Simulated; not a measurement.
In doubt: masses and optical values from hybrid runs of this build are listed as unsure, which bears on the screening that GW takes from such a start.

Rows from a G0W0 calculation on Zr3N4 (R-3m) (G0W0 on PBE0, plane waves, PAW; PAW set soft_1; 6×6×6 mesh, 317 empty bands, screening to 138 eV, PAW set soft_1 files), in eV. Spin-orbit coupling is left out.

| row | Σx | Σc | Vxc | Z |
| --- | --- | --- | --- | --- |
| A | -10.49 | -4.25 | -14.64 | 0.82 |
| B | -10.19 | -4.75 | -14.88 | 0.82 |
| C | -20.77 | 2.25 | -19.07 | 0.79 |
| D | -21.06 | 2.53 | -19.10 | 0.79 |
| E | -11.06 | -5.58 | -16.61 | 0.80 |
| F | -20.42 | 2.40 | -18.49 | 0.79 |

**Question.** Which rows are filled states and which are empty ones, and how can one tell?

Filled: C, D and F. Empty: A, B and E. The sign of Σc tells: for a filled state bare exchange, which holds its interaction with itself, lies below Vxc (Σx − Vxc is -1.7 eV or lower here) and screening gives part back as a positive Σc. For an empty state Σx lies above Vxc (+4.2 eV or more) and the Coulomb hole leaves Σc negative.

Run time: 2.3 min on 1 × NVIDIA H100 80GB HBM3 (shared by up to 3 runs) with 4 threads of AMD EPYC 7R13 (Zen 3), shared host (G0W0, PBE0, Zr3N4, 7 atoms, k-mesh 6×6×6, cutoff 420 eV, 317 empty bands, screening cutoff 138 eV, contour deformation).

[Runs of the session that timed out or met a known fault of the program may be left out.]

[Cells called generated may have been cut or substituted from an entry of the Crystallography Open Database or the Materials Project.]

[Hosts, paths, dates, database ids (printed as entryN), source tags and the programs' standing remarks are cut or masked in the printed files.]
